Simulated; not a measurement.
## BP (F-43m): Mg_i (void), q = +2

How does the lattice of BP (F-43m) respond to Mg_i (void) at charge +2, and which states lie at the filling edge? The model is a cell of 54 host atoms with 1 Mg put in.

Main program and level: unnamed code; plane-wave PAW DFT, r2SCAN; relaxation and single points of a defect supercell at fixed charge in a uniform background.

**1. Starting point**

The cell holds 55 atoms: 27 B, 27 P and 1 Mg. Cell: a = 9.623 Å, b = 9.623 Å, c = 9.623 Å, α = 60.0°, β = 60.0°, γ = 60.0°. It derives from BP (space group F-43m). Nearest the centre at fractional (0.750, 0.083, 0.750): Mg55 at 0.00 Å, B41 at 1.96 Å, B5 at 1.96 Å, B37 at 1.96 Å, B47 at 1.96 Å, P52 at 2.27 Å, P36 at 2.27 Å, P54 at 2.27 Å. The cell carries charge +2.

Coordinates:

```xyz
55
Lattice="0.0000 6.8046 6.8046 6.8046 0.0000 6.8046 6.8046 6.8046 0.0000" Properties=species:S:1:pos:R:3 pbc="T T T"
B     0.0000    0.0000    0.0000
P     3.4023    3.4023    3.4023
B     2.2682    2.2682    0.0000
P     5.6705    5.6705    3.4023
B     4.5364    4.5364    0.0000
P     7.9386    7.9386    3.4023
B     2.2682    0.0000    2.2682
P     5.6705    3.4023    5.6705
B     4.5364    2.2682    2.2682
P     7.9386    5.6705    5.6705
B     6.8046    4.5364    2.2682
P    10.2068    7.9386    5.6705
B     4.5364    0.0000    4.5364
P     7.9386    3.4023    7.9386
B     6.8046    2.2682    4.5364
P    10.2068    5.6705    7.9386
B     9.0727    4.5364    4.5364
P    12.4750    7.9386    7.9386
B     0.0000    2.2682    2.2682
P     3.4023    5.6705    5.6705
B     2.2682    4.5364    2.2682
P     5.6705    7.9386    5.6705
B     4.5364    6.8046    2.2682
P     7.9386   10.2068    5.6705
B     2.2682    2.2682    4.5364
P     5.6705    5.6705    7.9386
B     4.5364    4.5364    4.5364
P     7.9386    7.9386    7.9386
B     6.8046    6.8046    4.5364
P    10.2068   10.2068    7.9386
B     4.5364    2.2682    6.8046
P     7.9386    5.6705   10.2068
B     6.8046    4.5364    6.8046
P    10.2068    7.9386   10.2068
B     9.0727    6.8046    6.8046
P    12.4750   10.2068   10.2068
B     0.0000    4.5364    4.5364
P     3.4023    7.9386    7.9386
B     2.2682    6.8046    4.5364
P     5.6705   10.2068    7.9386
B     4.5364    9.0727    4.5364
P     7.9386   12.4750    7.9386
B     2.2682    4.5364    6.8046
P     5.6705    7.9386   10.2068
B     4.5364    6.8046    6.8046
P     7.9386   10.2068   10.2068
B     6.8046    9.0727    6.8046
P    10.2068   12.4750   10.2068
B     4.5364    4.5364    9.0727
P     7.9386    7.9386   12.4750
B     6.8046    6.8046    9.0727
P    10.2068   10.2068   12.4750
B     9.0727    9.0727    9.0727
P    12.4750   12.4750   12.4750
Mg    5.6705   10.2068    5.6705
```

The host's dielectric constants go in as inputs: 9.31 for the electrons alone, 9.42 with the ions, computed on the host (DFPT, PBEsol, on the r2SCAN cell), and a cell off the functional's own equilibrium shifts the ionic part.

The cell's shortest repeat is 9.6 Å.

**2. Geometry, r2SCAN**

Random displacements of about 0.05 Å break the site symmetry at the start, so that the relaxation can reach a distorted minimum if there is one. Forces are taken on a 2×2×2 shifted mesh. The cell holds 2 electrons fewer than the neutral one, with a uniform background that keeps it neutral on the whole.

Contents of qp2.relax/input.yaml:

```yaml
crystal:
  lattice:
    - [0.0, 2.26818541, 2.26818541]
    - [2.26818541, 0.0, 2.26818541]
    - [2.26818541, 2.26818541, 0.0]
  atoms:
    - { symbol: B, position: [0.0, 0.0, 0.0] }
    - { symbol: P, position: [0.75, 0.75, 0.75] }
  supercell: [3, 3, 3]
  defects: [{ interstitial: { symbol: Mg, position: [0.75, 0.083333, 0.75] } }]
total_charge: 2
basis:
  ecutwfc: 500
  xc_grid: 2
hamiltonian:
  xc: r2scan
  pseudopotentials: { kind: paw, paw: { folder: soft_1 } }
kpoints:
  mp_grid: { grid: [2, 2, 2], shift: [0.5, 0.5, 0.5] }
scf:
  occupations: { method: fixed }
  max_iter: 100
output:
  forces: true
  charged_corrections: { epsilon: 9.31, static_epsilon: 9.42 }
relax:
  f_tol: 0.02
  max_steps: 80
  random_displacement: { amplitude: 0.05, seed: 6784 }
checkpoint:
  write: "../qp2.relax.run"
  compress: false
  write_wavefunctions: true
  write_every: 100000
```

Launch:

```console
$ dft run input.yaml --threads 4 --pin off --max-ram 7536MiB --backend cpu --events-out ev --progress --plain --runs-dir out
```

Numbers of over 12 decimals in the logs are rounded to 6 here.

Output:

```text
[... repeated set-up lines and file paths are left out, and long positions are rounded to six places ...]
Engine: dft, aarch64-unknown-linux-gnu
Pseudopotentials: kind: paw
Pseudopotential: B, paw, valence charge 3, recommended cutoff 500 eV (meta_gga), soft_1/B.paw
Pseudopotential: P, paw, valence charge 5, recommended cutoff 500 eV (meta_gga), soft_1/P.paw
Pseudopotential: Mg, paw, valence charge 10, recommended cutoff 500 eV (meta_gga), soft_1/Mg.paw
Functional definition: r2SCAN
  parameter k0 = 0.174
  parameter k1 = 0.065
  parameter a1 = 4.9479
  exchange = r2scan_x(k0 = k0, k1 = k1, a1 = a1)
  correlation = r2scan_c
Crystal: 55 atoms, lattice volume = 630.129 Å³
Basis set: ecut = 500 eV, 16049 PW (Γ), exchange–correlation on 144×144×144 points (8 copies of the dense FFT grid, shifted against one another)
Bands: 167, of which v1, the nominal top of the filled ones, is band 112 counted from 1 (111 counted from 0)
Symmetry: 1 space group operations
k-points: 4 of 8 (time reversal used)
Non-local potential: B, projectors of the file, l = 0: 2, l = 1: 2, l = 2: 1
Non-local potential: P, projectors of the file, l = 0: 2, l = 1: 2, l = 2: 1
Non-local potential: Mg, projectors of the file, l = 0: 3, l = 1: 2, l = 2: 1
PAW form: soft (Blöchl's): semilocal exchange-correlation on the pseudo side does not see the compensation charge
PAW frozen core: B, regenerated for the run's functional (the file was generated under x = pbe(κ = 0.804, μ = 0.219515), c = pbe(β = 0.066725))
PAW frozen core: P, regenerated for the run's functional (the file was generated under x = pbe(κ = 0.804, μ = 0.219515), c = pbe(β = 0.066725))
PAW frozen core: Mg, regenerated for the run's functional (the file was generated under x = pbe(κ = 0.804, μ = 0.219515), c = pbe(β = 0.066725))
PAW one-centre angular grid: B, 302 points (default); XC on 223 of its mesh's 2233 points in the sphere
PAW one-centre angular grid: P, 302 points (default); XC on 160 Gauss nodes
PAW one-centre angular grid: Mg, 302 points (default); XC on 224 Gauss nodes
Initial density: superposition of atomic densities (chi_scale 0.1, normalization cell, long waves kept (reshape's long-wave potential 0.15 eV rms))
Initial wavefunctions: pseudopotential atomic-orbital guess
Functional: x = r2scan, c = r2scan; τ floored in thin density (d = 2e-4 eV/Å³)
SCF iter   1: F=—  HF=-26703.167047 eV  |F-HF|=—  |Δ(HF+E_count)|=         —  Δρ=8.89e-2  dr2=6.09e1  dr2_τ=5.80e0  ethr=3.10e-3  ⟨swp⟩=7.5  Hψ=2603  notcnv=0  defer=204
preconditioner: auto → Resta (q_TF=auto, 2.296 Å⁻¹)  ε∞=4.5  [insulator: Δε(μ)=1.711 eV  Ē_g=11.684 eV  n_scr=136 (ndim 8)  ℏωp=21.7 eV  f_vac=0.000  ε∞_Penn≈4.5]
SCF iter   2: F=—  HF=-26691.009127 eV  |F-HF|=—  |Δ(HF+E_count)|=    1.22e1  Δρ=4.44e-2  dr2=1.30e1  dr2_τ=2.50e-1  ethr=3.10e-3  ⟨swp⟩=4.0  Hψ=1202  notcnv=0  defer=205
SCF iter   3: F=—  HF=-26689.614611 eV  |F-HF|=—  |Δ(HF+E_count)|=    1.39e0  Δρ=9.03e-3  dr2=5.64e-1  dr2_τ=1.52e-2  ethr=3.10e-3  ⟨swp⟩=3.2  Hψ=831  notcnv=0  defer=209
SCF iter   4: F=—  HF=-26689.648050 eV  |F-HF|=—  |Δ(HF+E_count)|=   3.34e-2  Δρ=1.58e-3  dr2=1.31e-2  dr2_τ=8.66e-4  ethr=2.52e-4  ⟨swp⟩=3.0  Hψ=902  notcnv=0  defer=211
SCF iter   5: F=—  HF=-26689.651805 eV  |F-HF|=—  |Δ(HF+E_count)|=   3.75e-3  Δρ=3.78e-4  dr2=1.20e-3  dr2_τ=9.08e-5  ethr=5.85e-6  ⟨swp⟩=4.2  Hψ=1161  notcnv=0  defer=212
SCF iter   6: F=—  HF=-26689.651773 eV  |F-HF|=—  |Δ(HF+E_count)|=   3.19e-5  Δρ=6.84e-5  dr2=3.26e-5  dr2_τ=2.19e-6  ethr=5.34e-7  ⟨swp⟩=2.5  Hψ=1026  notcnv=0  defer=212
SCF iter   7: F=-26689.651777 eV  HF=-26689.651777 eV  |F-HF|=2.76e-7  |Δ(HF+E_count)|=   4.66e-6  Δρ=1.23e-5  dr2=9.20e-7  dr2_τ=7.23e-8  ethr=4.46e-9  ⟨swp⟩=5.0  Hψ=2221  notcnv=0
SCF 1 converged in 7 iterations: F = -26689.651777 eV  dr2 = 9.20e-7
  greatest PAW one-centre occupation: 1.000 electrons in one spin orbital (limit 2), on the Mg atom at site 54 (counted from 0), in its partial waves of l = 0
relax step   1: F+E_penalty+E_count = -26689.65177707 eV  Δ(F+E_penalty+E_count) = +0.000e0 eV  max|allowed force component| = 4.548e0 eV/Å  Δτ_max = 0.0000 Å  (7 SCF iters, dr2 threshold 1.00e-5 eV, accepted)
[... the SCF cycles and remarks between the steps are left out from here to the last step ...]
relax step   2: F+E_penalty+E_count = -26692.21279439 eV  Δ(F+E_penalty+E_count) = -2.561e0 eV  max|allowed force component| = 2.179e0 eV/Å  Δτ_max = 0.1045 Å  (5 SCF iters, dr2 threshold 1.00e-4 eV, accepted)
relax step   3: F+E_penalty+E_count = -26692.90203630 eV  Δ(F+E_penalty+E_count) = -6.892e-1 eV  max|allowed force component| = 1.512e-1 eV/Å  Δτ_max = 0.0969 Å  (5 SCF iters, dr2 threshold 1.00e-4 eV, accepted)
relax step   4: F+E_penalty+E_count = -26692.90494153 eV  Δ(F+E_penalty+E_count) = -2.905e-3 eV  max|allowed force component| = 2.184e-2 eV/Å  Δτ_max = 0.0072 Å  (4 SCF iters, dr2 threshold 1.43e-6 eV, accepted)
SCF iter   1: F=—  HF=-26692.905290 eV  |F-HF|=—  |Δ(HF+E_count)|=         —  Δρ=2.50e-4  dr2=2.63e-4  dr2_τ=1.48e-4  ethr=1.38e-6  ⟨swp⟩=5.0  Hψ=1323  notcnv=0  defer=212
SCF iter   2: F=—  HF=-26692.905372 eV  |F-HF|=—  |Δ(HF+E_count)|=   8.17e-5  Δρ=1.46e-4  dr2=8.30e-5  dr2_τ=6.22e-7  ethr=1.18e-7  ⟨swp⟩=2.0  Hψ=870  notcnv=0  defer=212
SCF iter   3: F=—  HF=-26692.905164 eV  |F-HF|=—  |Δ(HF+E_count)|=   2.08e-4  Δρ=1.12e-5  dr2=5.29e-7  dr2_τ=3.16e-8  ethr=3.71e-8  ⟨swp⟩=2.2  Hψ=805  notcnv=0  defer=212
SCF iter   4: F=-26692.905165 eV  HF=-26692.905164 eV  |F-HF|=2.85e-8  |Δ(HF+E_count)|=   3.46e-7  Δρ=3.46e-6  dr2=4.78e-8  dr2_τ=1.47e-9  ethr=4.46e-11  ⟨swp⟩=5.8  Hψ=2320  notcnv=0
SCF 5 converged in 4 iterations: F = -26692.905165 eV  dr2 = 4.78e-8
relax step   5: F+E_penalty+E_count = -26692.90516452 eV  Δ(F+E_penalty+E_count) = -2.230e-4 eV  max|allowed force component| = 8.785e-3 eV/Å  Δτ_max = 0.0040 Å  (4 SCF iters, accepted)
NSCF: frozen V_eff on 4 k-points
the band table was solved once a step of the walk had ended and its energy, with any forces and stress, was formed, with the checks that follow a solve (3996 applications of the Hamiltonian). They found nothing against the state; [...]
iter 1 solved again at ethr=2.14e-11 eV; its pass at ethr=3.10e-3 eV (dr2=4.78e-8 eV) is discarded
SCF iter   1: F=—  HF=-26692.905164 eV  |F-HF|=—  |Δ(HF+E_count)|=         —  Δρ=3.46e-6  dr2=4.78e-8  dr2_τ=1.47e-9  ethr=2.14e-11  ⟨swp⟩=1.0  Hψ=1868  notcnv=0
SCF iter   2: F=-26692.905165 eV  HF=-26692.905165 eV  |F-HF|=1.39e-8  |Δ(HF+E_count)|=   1.97e-8  Δρ=2.11e-6  dr2=1.74e-8  dr2_τ=3.02e-10  ethr=2.14e-11  ⟨swp⟩=3.0  Hψ=1519  notcnv=0
SCF 6 converged in 2 iterations: F = -26692.905165 eV  dr2 = 1.74e-8
NSCF: frozen V_eff on 4 k-points
the band table was solved once a step of the walk had ended and its energy, with any forces and stress, was formed, with the checks that follow a solve (2458 applications of the Hamiltonian). They found nothing against the state; [...]
SCF converged after 2 iterations
Free energy (F): -26692.905165 eV
Harris-Foulkes:  -26692.905165 eV  (|F-HF|=1.39e-8)
Internal energy: -26692.905165 eV  (E = F + TS)
E sigma→0 (E₀):  -26692.905165 eV
Fermi energy:    9.233245 eV
--- Per-component energies (eV) ---
  E_band       = 217.048240
  E_kinetic    = 3317.774489
  E_local      = -3678.049997  (includes V_loc(G=0)·N_el)
  E_nonlocal   = 1240.454890
  E_hartree    = 1246.049886
  E_xc         = -2753.692234
  E_vxc        = -2961.612580  (∫ρ·V_xc dr)
  E_paw        = -17732.891610  (= ΣΔE_a)
  E_vpaw       = -328.091395  (= ΣTr[D̂ρ^β])
  E_aug_tail   = -0.000008  (compensation charges beyond the density's cutoff)
  E_vtau       = 134.473007  (kinetic-family band-sum trace: ∫τ·v_τ [+ j·A + Jᵃ·Aᵃ] dr)
  E_ewald      = -8329.573693
  E_core_change = -2.976889  (= ΣΔE_core)
  E_smearing   = -0.000000  (= −TS)
  E_closure    = 0.000000  (closes the sum)
  E_deformation_potential = 33.263685  (in the stress; not in F)
  Σ components = -26692.905165   (vs F -26692.905165, Δ=0.00e0)
--- Forces (eV/Å), atoms counted from 1 ---
  atom   1  B      0.00292615     0.00254108     0.00175226
  atom   2  P     -0.00317111    -0.00246568    -0.00293541
  [... 2 atoms left out ...]
  atom   5  B      0.00540131     0.00181012     0.00217682
  [... 16 atoms left out ...]
  atom  22  P     -0.00826122    -0.00134255    -0.00847689
  [... 1 atom left out ...]
  atom  24  P     -0.00131947     0.00153463     0.00010013
  [... 11 atoms left out ...]
  atom  36  P     -0.00698365    -0.00879531    -0.00122828
  atom  37  B      0.00080401     0.00009535     0.00682549
  [... 3 atoms left out ...]
  atom  41  B     -0.00322762    -0.00488927    -0.00474970
  [... 5 atoms left out ...]
  atom  47  B      0.00131264     0.00721988    -0.00027631
  [... 4 atoms left out ...]
  atom  52  P     -0.00155934    -0.00727910    -0.00633062
  [... 1 atom left out ...]
  atom  54  P      0.00026056    -0.00096557     0.00374419
  atom  55  Mg     0.00461654     0.00311189     0.00255598
  max |Σ_I F_I| component: 2.95e-3 eV/Å
--- Charged-cell corrections in eV (Makov–Payne, q = +2.000 e, ε = 9.420) ---
  F (periodic)     = -26692.905165  (uncorrected; the corrections below are reported, never added to it)
  E_corr1          = +1.029977  (monopole, q²α_M/2εL)
  F Makov-Payne    = -26691.875188  (F + E_corr1; no measured alignment; for a localised charge, not one spread in a band: unchecked)
  no potential alignment in this run, which stands beside a crystal: run the host's input off dft write-host-input, and read the two finished runs by dft place-levels (neither reads a slab, a wire or a sheet, whose cell leaves a vacuum)
--- Band table (eV) ---
  k-point 0: bands = ["-69.0765", "-34.2179", "-34.2157", "-34.2157", [... 159 left out ...] "15.8678", "15.9433", "15.9434", "16.9361"]
  k-point 1: bands = ["-69.0764", "-34.2179", "-34.2157", "-34.2157", [... 159 left out ...] "15.8693", "15.9265", "15.9957", "16.0713"]
  [... further k-points left out ...]
--- Relaxed structure (5 steps of the walk, 5 accepted, 0 SCFs on fresh bases) ---
  F+E_penalty+E_count = -26692.90516452 eV   max|allowed force component| = 8.785e-3 eV/Å
  atoms:
    - { symbol: B, position: [0.001365, 0.001795, 0.002080] }
    - { symbol: P, position: [0.249898, 0.251111, 0.250610] }
    [... 2 atoms left out ...]
    - { symbol: B, position: [0.013789, -0.003835, 0.662406] }
    [... 16 atoms left out ...]
    - { symbol: P, position: [0.574654, 0.259140, 0.575359] }
    [... 1 atom left out ...]
    - { symbol: P, position: [0.574729, 0.259209, 0.925419] }
    [... 11 atoms left out ...]
    - { symbol: P, position: [0.574663, 0.909122, 0.925367] }
    - { symbol: B, position: [0.661673, -0.003843, 0.014534] }
    [... 3 atoms left out ...]
    - { symbol: B, position: [0.661604, -0.003937, 0.662300] }
    [... 5 atoms left out ...]
    - { symbol: B, position: [0.661677, 0.348312, 0.662374] }
    [... 4 atoms left out ...]
    - { symbol: P, position: [0.924644, 0.909127, 0.575372] }
    [... 1 atom left out ...]
    - { symbol: P, position: [0.924691, 0.909203, 0.925452] }
    - { symbol: Mg, position: [0.749660, 0.084158, 0.750377] }
```

Run time: 2.2 min. Hardware: 4 threads of Arm Neoverse V1, shared host; peak memory 3.1 GiB.

Step by step:

| step | energy less that of the first step (eV) | largest force component (eV/Å) |
| --- | --- | --- |
| 1 | 0.0000 | 4.5485 |
| 2 | -2.5610 | 2.1790 |
| 3 | -3.2503 | 0.1512 |
| 4 | -3.2532 | 0.0218 |
| 5 | -3.2534 | 0.0088 |

The atoms that moved most (Å, from the sites as typed, ahead of the random displacement, the mean shift of all atoms taken out):

| atom | dx | dy | dz | length |
| --- | --- | --- | --- | --- |
| P22 | 0.000 | -0.114 | 0.000 | 0.114 |
| P52 | -0.114 | 0.000 | -0.001 | 0.114 |
| P40 | 0.001 | 0.000 | 0.114 | 0.114 |
| P36 | -0.001 | 0.000 | -0.114 | 0.114 |
| P24 | 0.114 | 0.000 | 0.001 | 0.114 |
| P54 | 0.001 | 0.114 | 0.000 | 0.114 |
| B41 | -0.065 | -0.065 | -0.065 | 0.112 |
| B47 | 0.064 | -0.064 | 0.064 | 0.111 |

The largest force component ends at 0.0088 eV/Å, within the tolerance of 0.02 eV/Å. The energy fell by 3.25 eV, counted from the randomly displaced start.

Neighbours of Mg55 at the end:

| atom | distance (Å) |
| --- | --- |
| B5 | 2.075 |
| B47 | 2.076 |
| B37 | 2.076 |
| B41 | 2.076 |
| P22 | 2.382 |
| P36 | 2.382 |
| P52 | 2.382 |
| P24 | 2.382 |
| P40 | 2.382 |
| P54 | 2.382 |

(Continued in part 2 of 2.)

[Logs are printed without paths, hosts, clocks, repeated set-up lines and the standing remarks that a program may print on its own settings, such as how far it seeks lower states.]

[Hosts, paths, dates, database ids (printed as entryN), source tags and the programs' standing remarks are cut or masked in the printed files.]

[A defect's name tells the site on which it was built; relaxed atoms can leave that site.]

[For some hosts the program warned that the k-mesh of the response run may be too coarse for force constants and the static dielectric constant; such warnings are not shown here.]
